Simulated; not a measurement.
## BaCr2As2: parallel and opposed starts: cost of one run

PBEsol; plane-wave spin-polarised DFT, collinear, default PAW files, self-consistent single point. The cell holds 10 atoms.

This order needs a doubled cell of 10 atoms.

Contents of input.yaml:

```yaml
crystal:
  lattice:
    - [-4.130208, 4.130208, 12.993382]
    - [0.0, 0.0, 12.993382]
    - [0.0, 4.130208, 0.0]
  atoms:
    - { symbol: Ba, position: [0.0, 0.0, 0.0] }
    - { symbol: Ba, position: [0.5, 0.0, 0.0] }
    - { symbol: Cr, position: [0.0, 0.25, 0.5], spin: 2.5 }
    - { symbol: Cr, position: [0.5, 0.25, 0.5], spin: -2.5 }
    - { symbol: Cr, position: [0.5, 0.75, 0.5], spin: -2.5 }
    - { symbol: Cr, position: [0.0, 0.75, 0.5], spin: 2.5 }
    - { symbol: As, position: [0.0, 0.351788, 0.0] }
    - { symbol: As, position: [0.5, 0.351788, 0.0] }
    - { symbol: As, position: [0.0, 0.648212, 0.0] }
    - { symbol: As, position: [0.5, 0.648212, 0.0] }
magnetization:
  spin_polarized: true
kpoints:
  mp_grid: { grid: [6, 12, 12] }
hamiltonian:
  xc: pbesol
scf:
  occupations: { method: fermi_dirac, width: 0.1 }
checkpoint:
  write: ground.run
  compress: false
  write_wavefunctions: false
  write_every: 100000
```

On the command line:

```
> dft run input.yaml --threads 4 --pin off --max-ram 8192MiB --backend cpu --events-out ev --progress --plain --runs-dir out
```

The cutoff in use is 420 eV. For reference, a run of the same kind (10 atoms, 154 k-points, 88 bands, 4,339 plane waves and two spins; 13 SCF cycles) took 2 min and 3.3 GiB on the same hardware.

In doubt: warnings of the run leave room for a lower electronic state (in some of the runs), so energies may not be the lowest and differences between runs may mislead.

What time and memory should one allow on 4 threads of Arm Neoverse V2, shared host?

A cutoff of 420 eV is a sphere of radius 10.5 Å⁻¹, so a cell of 222 Å³ holds about V·G³/6π² = 4,332 plane waves. Symmetry cuts the 6×12×12 mesh from 864 to 100 points. The run has 100 k-points, 88 bands, 4,315 plane waves and two spins. Taking the work of a cycle as k-points × spins × bands × plane waves, that is 0.65 times the reference, or 76 s at the reference's 13 cycles. The run needed as many. One copy of the wavefunctions takes 1.1 GiB at 16 bytes a coefficient, against 1.8 GiB in the reference; grids, projectors and work arrays come on top. Measured: about 75 s, with a peak of 2.4 GiB. The estimate holds within 25 %.

[Logs and program files are shortened in this print: banners, set-up blocks, solver, clock and traceback lines can be left out without a mark of their own.]

[Logs are printed without paths, hosts, clocks, repeated set-up lines and the standing remarks that a program may print on its own settings, such as how far it seeks lower states.]

[Hosts, paths, dates, database ids (printed as entryN), source tags and the programs' standing remarks are cut or masked in the printed files.]

[Where a cell is said to come from a database of computed structures, the database is the Materials Project.]
